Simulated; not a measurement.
# K2SnCl6 (P2_1/c): H_i (bond centre, by Cl), q = 0, part 2 of 2

Aim: the structure, spin and electronic states of H_i (bond centre, by Cl) in K2SnCl6 (P2_1/c) with charge 0. The model is a cell of 54 host atoms with 1 H put in.

Plane-wave PAW DFT, PBEsol and LDA; relaxation and single points of a defect supercell.

So far: The starting structure; Relaxation, PBEsol.

### Step 2. Relaxation, PBEsol (continued)

Level of this step: plane-wave PAW DFT, PBEsol; relaxation of all atoms of a defect supercell.

Step by step (22 of 23):

```
step  energy less that of the first step (eV)  largest force component (eV/Å)
   1                                   0.0000                         25.0807
   2                                  -5.6412                          7.5353
   3                                  -7.1608                          1.7456
   4                                  -7.5543                          0.7649
   5                                  -7.6630                          0.4730
   6                                  -7.6948                          0.1754
   7                                  -7.7019                          0.3477
   8                                  -7.6999                          0.1889
   9                                  -7.7150                          0.1157
  10                                  -7.7216                          0.1367
  11                                  -7.7308                          0.1883
  13                                  -7.7818                          0.4569
  14                                  -7.8522                          0.2178
  15                                  -7.9209                          0.1659
  16                                  -7.9513                          0.1486
  17                                  -7.9619                          0.1533
  18                                  -7.9769                          0.0777
  19                                  -7.9815                          0.0616
  20                                  -7.9839                          0.0618
  21                                  -7.9865                          0.0175
  22                                  -7.9865                          0.0176
  23                                  -7.9869                          0.0155
```

Relaxation step 8 was tried and not accepted.

The atoms that moved most (Å, from the sites as typed, ahead of the random displacement, the mean shift of all atoms taken out):

```
atom      dx      dy      dz  length
 H55   0.462   1.033   0.865   1.425
Cl47  -0.167  -0.044   0.589   0.614
Cl44  -0.035   0.080   0.339   0.350
Sn17  -0.034  -0.206  -0.278   0.347
Cl19  -0.059  -0.253  -0.183   0.318
  K5  -0.029   0.232   0.166   0.287
Cl37   0.163   0.102  -0.210   0.285
Cl50  -0.172   0.045   0.009   0.178
```

The largest force component ends at 0.0155 eV/Å, within the tolerance of 0.02 eV/Å. The energy fell by 7.99 eV, counted from the randomly displaced start.

Neighbours of H55 at the end:

```
atom  distance (Å)
Cl44         1.426
Cl47         1.760
Sn17         2.655
Cl32         3.110
  K8         3.332
  K5         3.355
Cl22         3.458
Cl41         3.557
```

### Step 3. Single point

The relaxed structure is kept and the sampling changed to a 2×2×2 shifted mesh. This run also reports how far each state near the gap is spread, and the spin density at the nuclei.

The sampling is now a 2×2×2 shifted mesh.

Contents of q0_M1.point/input.yaml:

```yaml
crystal:
  checkpoint: "../q0_M1.relax.run"
  host: checkpoint
basis:
  ecutwfc: 420
  xc_grid: 2
hamiltonian:
  xc: pbesol
kpoints:
  mp_grid: { grid: [2, 2, 2], shift: [0.5, 0.5, 0.5] }
magnetization:
  spin_polarized: true
  initial_magnetization: 1
  spin_locking: { lock_magnetization: hard }
scf:
  occupations: { method: fermi_dirac, width: 0.01 }
  max_iter: 80
output:
  forces: true
  eigenvalues: true
  charged_corrections:
    epsilon: 2.87
    static_epsilon: [[6.18, 0.0, -0.06], [0.0, 5.71, 0.0], [-0.06, 0.0, 6.23]]
    defect_position: [0.363258, 0.634954, 0.120271]
  eigenstates: { localisation: true }
  populations: true
  efg: {}
checkpoint:
  read: "../q0_M1.relax.run"
  write: "../q0_M1.point.run"
  compress: false
  write_wavefunctions: false
  write_every: 100000
```

The run is started by

```bash
dft run input.yaml --threads 4 --pin off --max-ram 7536MiB --backend cpu --events-out ev --progress --plain --runs-dir out
```

Numbers of over 12 decimals in the logs are rounded to 6 here.

The program printed:

```text
[...]
crystal.checkpoint: the structure is that of <dir>, a `relax` run, at its step 23: its result, under pbesol at a charge of 0 e; 55 atoms read, 0 with a starting moment; crystal.structure_sha256 for this input is
Sn: output.efg is read without spin–orbit coupling, which moves field gradients at and beside such atoms by some per cent and up to a factor of two; PAW files take it under magnetization.noncollinear and magnetization.spin_orbit
[...]
Crystal: 55 atoms, lattice volume = 1525.918 Å³
Basis set: ecut = 420 eV, 29843 PW (Γ), exchange–correlation on 216×144×162 points (8 copies of the dense FFT grid, shifted against one another)
Bands: 278, of which v1, the nominal top of the filled ones, is band 223 counted from 1 (222 counted from 0)
Symmetry: 1 space group operations
[...]
k-points: 4 of 8 (time reversal used)
[...]
Stability of the state it starts from, as read at its close in the collinear treatment: not read negative (Ritz values of 1 − χ₀K, real part plus size of imaginary part, from 1.1 to 1.8, by its mixing steps under no symmetry); [...]
Starting moments: Σ|m| = 1 μB on 55 of 55 sites; this step starts from the density that it was given
[...]
iter 1 solved again at ethr=1.10e-7 eV; its pass at ethr=3.10e-3 eV (dr2=4.88e-4 eV) is discarded
[...]
SCF iter   5: F=-92174.080135 eV  HF=-92174.080135 eV  |F-HF|=7.09e-9  |Δ(HF+E_count)|=   6.81e-8  Δρ=4.34e-7 (↑4.17e-7 ↓4.34e-7)  dr2=1.95e-8  dr2_m=1.70e-10  M=1.000 μB ∫|m|=1.102 μB  ethr=2.25e-11  ⟨swp⟩=11.6  Hψ=10596  notcnv=0
SCF 1 converged in 5 iterations: F = -92174.080135 eV  dr2 = 1.95e-8
[...]
SCF converged after 5 iterations
Magnetization: 1.0000 μB (223.0000 up, 222.0000 down)
Absolute magnetization: 1.0552 μB (∫|ρ↑−ρ↓|, with the PAW one-centre terms)
[...]
Per-site moments (μB) at R_I (Å): [(0.000250253, 1.302631), (-0.000111701, 1.292889), (2.5186842905034154e-5, 1.301419), [... 52 left out ...]
Free energy (F): -92174.080135 eV
[...]
Internal energy: -92174.080135 eV  (E = F + TS)
E sigma→0 (E₀):  -92174.080135 eV
Fermi energy:    3.914665 (↑ 4.229568, ↓ 2.822698) eV
[...]
--- Forces (eV/Å), atoms counted from 1 ---
  atom   1  K      0.00202091     0.00097038    -0.00008037
  atom   2  K      0.00129816     0.00187067     0.00158154
  [... 1 atom left out ...]
  atom   4  K     -0.00341017    -0.00353187    -0.00053384
  [... 2 atoms left out ...]
  atom   7  K     -0.00389046    -0.00022943    -0.00058478
  [... 9 atoms left out ...]
  atom  17  Sn     0.00454087    -0.00855552     0.01384923
  [... 1 atom left out ...]
  atom  19  Cl     0.01047394     0.00918370    -0.00266078
  [... 2 atoms left out ...]
  atom  22  Cl    -0.00442051     0.00280243     0.00243180
  [... 14 atoms left out ...]
  atom  37  Cl     0.00130852    -0.00440303    -0.00392824
  [... 3 atoms left out ...]
  atom  41  Cl    -0.00247792     0.00211097    -0.00732927
  [... 2 atoms left out ...]
  atom  44  Cl    -0.00596185    -0.00553944     0.00335232
  [... 2 atoms left out ...]
  atom  47  Cl    -0.01044324    -0.00363950    -0.00960418
  [... 7 atoms left out ...]
  atom  55  H      0.01198524     0.00837488     0.00137166
  max |Σ_I F_I| component: 1.17e-5 eV/Å
--- PAW observables at the nuclei: V_zz in 10²¹ V/m², potentials from the cell's mean, atoms counted from 1 ---
  [... 6 lines on atoms farther from the defect left out ...]
  atom   4  K  V_zz =    +0.436712   η = 0.6940   by run symmetry: allowed
            electrostatic potential = -2063.207179 V   contact ρ = 34664.961435 e/Å³   contact ρ_s (e/Å³): all electrons -0.002866, valence -0.002849
  [... 4 lines on atoms farther from the defect left out ...]
  atom   7  K  V_zz =    +0.657494   η = 0.5860   by run symmetry: allowed
[...]
atom  17  Sn V_zz =    -3.358433   η = 0.4343   by run symmetry: allowed
[...]
atom  19  Cl V_zz =   +13.718219   η = 0.1332   by run symmetry: allowed
[...]
atom  22  Cl V_zz =   +12.578170   η = 0.1465   by run symmetry: allowed
[...]
atom  37  Cl V_zz =   +15.006352   η = 0.0143   by run symmetry: allowed
[...]
atom  41  Cl V_zz =   +12.719605   η = 0.1508   by run symmetry: allowed
[...]
atom  44  Cl V_zz =   +18.556590   η = 0.2267   by run symmetry: allowed
[...]
atom  47  Cl V_zz =    -8.354596   η = 0.4815   by run symmetry: allowed
[...]
atom  55  H  V_zz =    +0.879593   η = 0.1197   by run symmetry: allowed
[...]
--- Band table (eV; the first three rows and the last of 8) ---
[...]
[... further k-points left out ...]
--- Löwdin populations: 55 sites ---
  site symbol       q [e]    m [muB]
     0      K      8.2472     0.0010
     1      K      8.2420     0.0005
  [... 1 atom left out ...]
     3      K      8.2453     0.0002
  [... 2 atoms left out ...]
     6      K      8.2452     0.0002
  [... 9 atoms left out ...]
    16     Sn     13.1675     0.3851
  [... 1 atom left out ...]
    18     Cl      7.3960     0.1074
  [... 2 atoms left out ...]
    21     Cl      7.4300     0.1361
  [... 14 atoms left out ...]
    36     Cl      7.3695     0.0766
  [... 3 atoms left out ...]
    40     Cl      7.4240     0.1418
  [... 2 atoms left out ...]
    43     Cl      7.2419     0.0282
  [... 2 atoms left out ...]
    46     Cl      7.3722     0.0791
  [... 7 atoms left out ...]
    54      H      0.7867     0.0010
  spilling = 0.004221 (of n_electrons = 445.000000)
```

The job ended after 3.3 min (4 threads of Arm Neoverse V2, shared host; peak memory 5.4 GiB).

Reading the cycles: dr2 is the Hartree energy of the density residual (eV), the measure of convergence; HF is the Harris–Foulkes estimate of the energy, which meets the free energy F at convergence.

Under PBEsol at a 2×2×2 shifted mesh the largest force component on this structure is 0.01 eV/Å.

States next to the filling edge at the first k-point, on the run's own zero (eigenstates.tsv). The participation number counts the atoms that a state is spread over, of 55; bands count from 0.

```
spin  band  energy (eV)  occupation  participation  largest share on  share
down   216        1.478        1.00           31.9              Cl48   0.05
down   217        1.495        1.00           23.6              Cl54   0.07
down   218        1.506        1.00           17.6              Cl19   0.11
down   219        1.539        1.00           19.7              Cl51   0.09
down   220        1.552        1.00           24.1              Cl29   0.09
down   221        1.565        1.00           21.4              Cl28   0.09
down   222        4.083        0.00            6.1              Sn17   0.30
down   223        4.762        0.00           23.3              Sn18   0.10
down   224        4.907        0.00           21.9              Sn13   0.11
down   225        5.080        0.00           22.5              Sn14   0.12
down   226        5.096        0.00           25.6              Sn15   0.08
  up   217        1.482        1.00           23.8              Cl51   0.08
  up   218        1.493        1.00           21.6              Cl51   0.09
  up   219        1.536        1.00           19.9              Cl29   0.08
  up   220        1.542        1.00           25.9              Cl25   0.07
  up   221        1.556        1.00           23.2              Cl28   0.08
  up   222        3.757        1.00            6.1              Sn17   0.30
  up   223        4.761        0.00           23.4              Sn18   0.10
  up   224        4.899        0.00           21.4              Sn13   0.11
  up   225        5.079        0.00           22.6              Sn14   0.12
  up   226        5.094        0.00           25.7              Sn18   0.08
  up   227        5.114        0.00           16.5              Sn16   0.15
```

Under PBEsol at the first k-point of a 2×2×2 shifted mesh, the highest filled state is spin up, spread over 6 of 55 atoms, and the lowest empty one, 0.33 eV above it, is spin down, spread over 6 of 55 atoms.

Löwdin populations of the atoms near the centre, and their excess over far atoms of the same element, which can also hold differences between inequivalent host sites (the log counts sites from 0):

```
atom  distance from the centre (Å)  electrons  excess
 H55                          1.42      0.787       -
Sn17                          1.50     13.168   0.289
Cl44                          1.56      7.242  -0.145
Cl47                          2.44      7.372  -0.014
Cl22                          2.85      7.430   0.044
Cl41                          2.85      7.424   0.038
Cl19                          3.08      7.396   0.010
  K4                          3.44      8.245  -0.001
```

The largest moments in the atoms' spheres: Sn17 0.20, Cl41 0.12, Cl22 0.12, Cl19 0.09, Cl37 0.07, Cl47 0.04 μB.

Isotropic hyperfine couplings from the contact spin densities (Fermi contact term with core polarisation, no dipolar part), the largest:

```
atom  isotope  distance from the centre (Å)  contact spin density (e/Å³)   A (MHz)
Sn17    119Sn                          1.50                         75.5  -18751.5
Sn13    119Sn                          6.12                        0.339     -84.3
Sn14    119Sn                          6.25                        0.209     -52.0
Sn16    119Sn                          6.98                        0.198     -49.1
Sn15    119Sn                          6.43                        0.179     -44.4
Cl41     35Cl                          2.85                        0.545      35.4
Cl22     35Cl                          2.85                        0.528      34.3
Sn18    119Sn                          7.34                        0.126     -31.3
Cl19     35Cl                          3.08                        0.462      30.0
Cl47     35Cl                          2.44                        0.348      22.6
```

### Step 4. Levels and charges at this geometry, LDA

LDA on the same structure is run to see how far the result rests on the functional, though not on the errors that semilocal functionals share; the sampling changes too, to one point at (¼, ¼, ¼), so differences hold both changes. This run also reports how far each state near the gap is spread, and the spin density at the nuclei.

The sampling is now one point at (¼, ¼, ¼).

q0_M1.lda/input.yaml, as its differences from q0_M1.point/input.yaml of step 3:

```diff
@@ -7,5 +7,5 @@
 hamiltonian:
-  xc: pbesol
+  xc: lda
 kpoints:
-  mp_grid: { grid: [2, 2, 2], shift: [0.5, 0.5, 0.5] }
+  mp_grid: { grid: [1, 1, 1], shift: [0.25, 0.25, 0.25] }
 magnetization:
@@ -28,4 +28,3 @@
 checkpoint:
-  read: "../q0_M1.relax.run"
-  write: "../q0_M1.point.run"
+  write: "../q0_M1.lda.run"
   compress: false
```

The program printed:

```text
[...]
Crystal: 55 atoms, lattice volume = 1525.918 Å³
Basis set: ecut = 420 eV, 29843 PW (Γ), exchange–correlation on 216×144×162 points (8 copies of the dense FFT grid, shifted against one another)
Bands: 278, of which v1, the nominal top of the filled ones, is band 223 counted from 1 (222 counted from 0)
Symmetry: 1 space group operations
[...]
k-points: 1
[...]
Starting moments: Σ|m| = 1 μB on 1 of 55 sites
[...]
SCF iter   1: F=—  HF=-90934.265592 eV  |F-HF|=—  |Δ(HF+E_count)|=         —  Δρ=2.40e-2 (↑2.17e-2 ↓2.40e-2)  dr2=4.88e1  dr2_m=6.89e-1  M=1.000 μB ∫|m|=1.030 μB  β_m=0.30  ethr=3.10e-3  ⟨swp⟩=8.0  Hψ=2513  notcnv=0  defer=62
[...]
atom  47  Cl V_zz =    -8.185979   η = 0.4687   by run symmetry: allowed
[...]
atom  55  H  V_zz =    +0.896999   η = 0.1182   by run symmetry: allowed
[...]
--- Band table (eV) ---
[...]
--- Löwdin populations: 55 sites ---
  site symbol       q [e]    m [muB]
     0      K      8.2566     0.0008
     1      K      8.2514     0.0006
  [... 1 atom left out ...]
     3      K      8.2547     0.0004
[...]
6      K      8.2549     0.0004
[...]
16     Sn     13.1937     0.3680
  [... 1 atom left out ...]
    18     Cl      7.3855     0.1096
[...]
21     Cl      7.4190     0.1371
[...]
36     Cl      7.3598     0.0788
  [... 3 atoms left out ...]
    40     Cl      7.4132     0.1427
  [... 2 atoms left out ...]
    43     Cl      7.2386     0.0300
  [... 2 atoms left out ...]
    46     Cl      7.3640     0.0815
  [... 7 atoms left out ...]
    54      H      0.7824     0.0010
  spilling = 0.004407 (of n_electrons = 445.000000)
[key lines of the parts left out:]
SCF converged after 10 iterations
Magnetization: 1.0000 μB (223.0000 up, 222.0000 down)
Free energy (F): -90911.691198 eV
Fermi energy:    3.641225 (↑ 3.980878, ↓ 2.575200) eV
```

Run time: 64 s. Hardware: 4 threads; peak memory 4.2 GiB.

Under LDA at one point at (¼, ¼, ¼) the largest force component on this structure is 0.10 eV/Å, so it isn't at rest in these settings.

Under LDA at one point at (¼, ¼, ¼), the highest filled state is spin up, spread over 6 of 55 atoms, and the lowest empty one, 0.24 eV above it, is spin down, spread over 6 of 55 atoms.

The largest moments in the atoms' spheres: Sn17 0.19, Cl41 0.12, Cl22 0.12, Cl19 0.10, Cl37 0.07, Cl47 0.04 μB.

Isotropic hyperfine couplings from the contact spin densities (Fermi contact term with core polarisation, no dipolar part), the largest:

```
atom  isotope  distance from the centre (Å)  contact spin density (e/Å³)   A (MHz)
Sn17    119Sn                          1.50                         74.1  -18399.9
Sn13    119Sn                          6.12                        0.573    -142.3
Sn14    119Sn                          6.25                        0.315     -78.3
Sn16    119Sn                          6.98                        0.211     -52.4
Cl41     35Cl                          2.85                        0.515      33.5
```

### Step 5. What came out

```
charge                                                                  : 0
total moment                                                            : 1.00 μB, locked in the input
energy gained in the first finished relaxation of this state as set up  : 7.99 eV, from the start as set up
largest displacement from the places given at the start (PBEsol)        : 1.42 Å
neighbours of H55 (PBEsol)                                              : Cl 1.43, Cl 1.76, Sn 2.65, Cl 3.11, K 3.33, K 3.36 Å
highest filled state at the first k-point (PBEsol, 2×2×2 shifted mesh)  : spin up, spread over 6 of 55 atoms
lowest empty state at the first k-point (PBEsol, 2×2×2 shifted mesh)    : 0.33 eV above it, spin down, spread over 6 of 55 atoms
largest moment in an atom's sphere (PBEsol, 2×2×2 shifted mesh)         : 0.20 μB on Sn17
largest contact hyperfine coupling (PBEsol, 2×2×2 shifted mesh)         : -18752 MHz (119Sn, Sn17)
highest filled state at the first k-point (LDA, one point at (¼, ¼, ¼)) : spin up, spread over 6 of 55 atoms
lowest empty state at the first k-point (LDA, one point at (¼, ¼, ¼))   : 0.24 eV above it, spin down, spread over 6 of 55 atoms
largest moment in an atom's sphere (LDA, one point at (¼, ¼, ¼))        : 0.19 μB on Sn17
largest contact hyperfine coupling (LDA, one point at (¼, ¼, ¼))        : -18400 MHz (119Sn, Sn17)
```

**Reading.** At charge 0 the cell relaxes by 7.99 eV from its start (a figure that depends in part on that start) in its first finished relaxation; after the last one (PBEsol) atoms stand up to 1.42 Å from the places given at the start; at the first k-point (PBEsol, 2×2×2 shifted mesh) the highest filled state is spread over 6 of 55 atoms and the lowest empty one lies 0.33 eV above it. The energy fell by 7.987 eV from the randomly displaced start; against the sites as typed, H55 ends farthest off, by 1.42 Å, once the mean shift is taken out. H55 ends 1.42 Å from where it was put, so the defect's name tells the start alone. Keep in mind (PBEsol results): PBEsol makes the gap too small and tends to spread out bound carriers; spin–orbit coupling, which can matter with heavy atoms, is left out.

[Logs are printed without paths, hosts, clocks, repeated set-up lines and the standing remarks that a program may print on its own settings, such as how far it seeks lower states.]

[Hosts, paths, dates, database ids (printed as entryN), source tags and the programs' standing remarks are cut or masked in the printed files.]

[A defect's name tells the site on which it was built; relaxed atoms can leave that site.]

[For some hosts the program warned that the k-mesh of the response run may be too coarse for force constants and the static dielectric constant; such warnings are not shown here.]
